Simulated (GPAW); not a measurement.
**AlP (F-43m): how ε∞ follows the gap**

The empty bands of AlP (F-43m) are shifted up rigidly by Δ, and ε∞ is computed for each shift.

Symmetry: F-43m, No. 216, cubic system. The conventional cell has a = 5.451 Å, b = 5.451 Å, c = 5.451 Å, α = 90.00°, β = 90.00°, γ = 90.00°. P on site c has 4 Al at 2.36 Å as nearest neighbours. Al on site a has 4 P at 2.36 Å as nearest neighbours.

Method: GPAW 26.7.0, PBE, RPA, k-mesh 13×13×13, local fields up to 70 eV, Lorentzian half width 0.12 eV.

Launch of the response step: `OMP_NUM_THREADS=1 python df.py`. The series took 2.2 min in all, its band step included, on 1 thread of Arm Neoverse V1, with other jobs on the host.

```tsv
Δ (eV)	ε∞
0.00	?
0.25	7.178
0.50	6.919
0.75	6.683
1.00	6.465
1.50	6.081
2.00	5.749
3.00	5.205
```

With one effective transition at E₀ and fixed dipole strength, ε∞ − 1 = A/(E₀ + Δ), so 1/(ε∞ − 1) is linear in Δ.

Working, on the rows shown:

| x = Δ (eV) | y = 1/(ε∞ − 1) |
| --- | --- |
| 0.25 | 0.161865 |
| 0.5 | 0.168947 |
| 0.75 | 0.175963 |
| 1 | 0.182983 |
| 1.5 | 0.196812 |
| 2 | 0.210571 |
| 3 | 0.237812 |

Means: x̄ = 1.2857, ȳ = 0.19071. Σ(x − x̄)(y − ȳ) = 0.1533, Σ(x − x̄)² = 5.554. Slope = 0.1533 / 5.554 = 0.02761; intercept = ȳ − slope · x̄ = 0.15521. Turned back into ε∞, the line misses the rows shown by at most 0.0095.

Question: Fill in the last column of the withheld row.

Answer: At x = 0 the line gives y = 0.15521, that is 7.443. The run gave 7.463, so the extrapolation is off by 0.02, 0.9 % of the range in the table.

Refitted with all rows, the slope is 0.02769 and the intercept 0.15506. These give E₀ = intercept/slope = 5.6 eV, far above the least direct gap of 3.34 eV: most of the screening comes from transitions well over the edge. Over the first step ε∞ falls by 15 % per eV. The cell comes from an older database entry, whose edges can be off by a per cent or so. Excitons are left out; PBE gaps are as a rule too small. The values come from a sum over the points of one k-mesh and carry its error, which grows as the direct gap shrinks.

[Logs are printed without paths, hosts, clocks, repeated set-up lines and the standing remarks that a program may print on its own settings, such as how far it seeks lower states.]
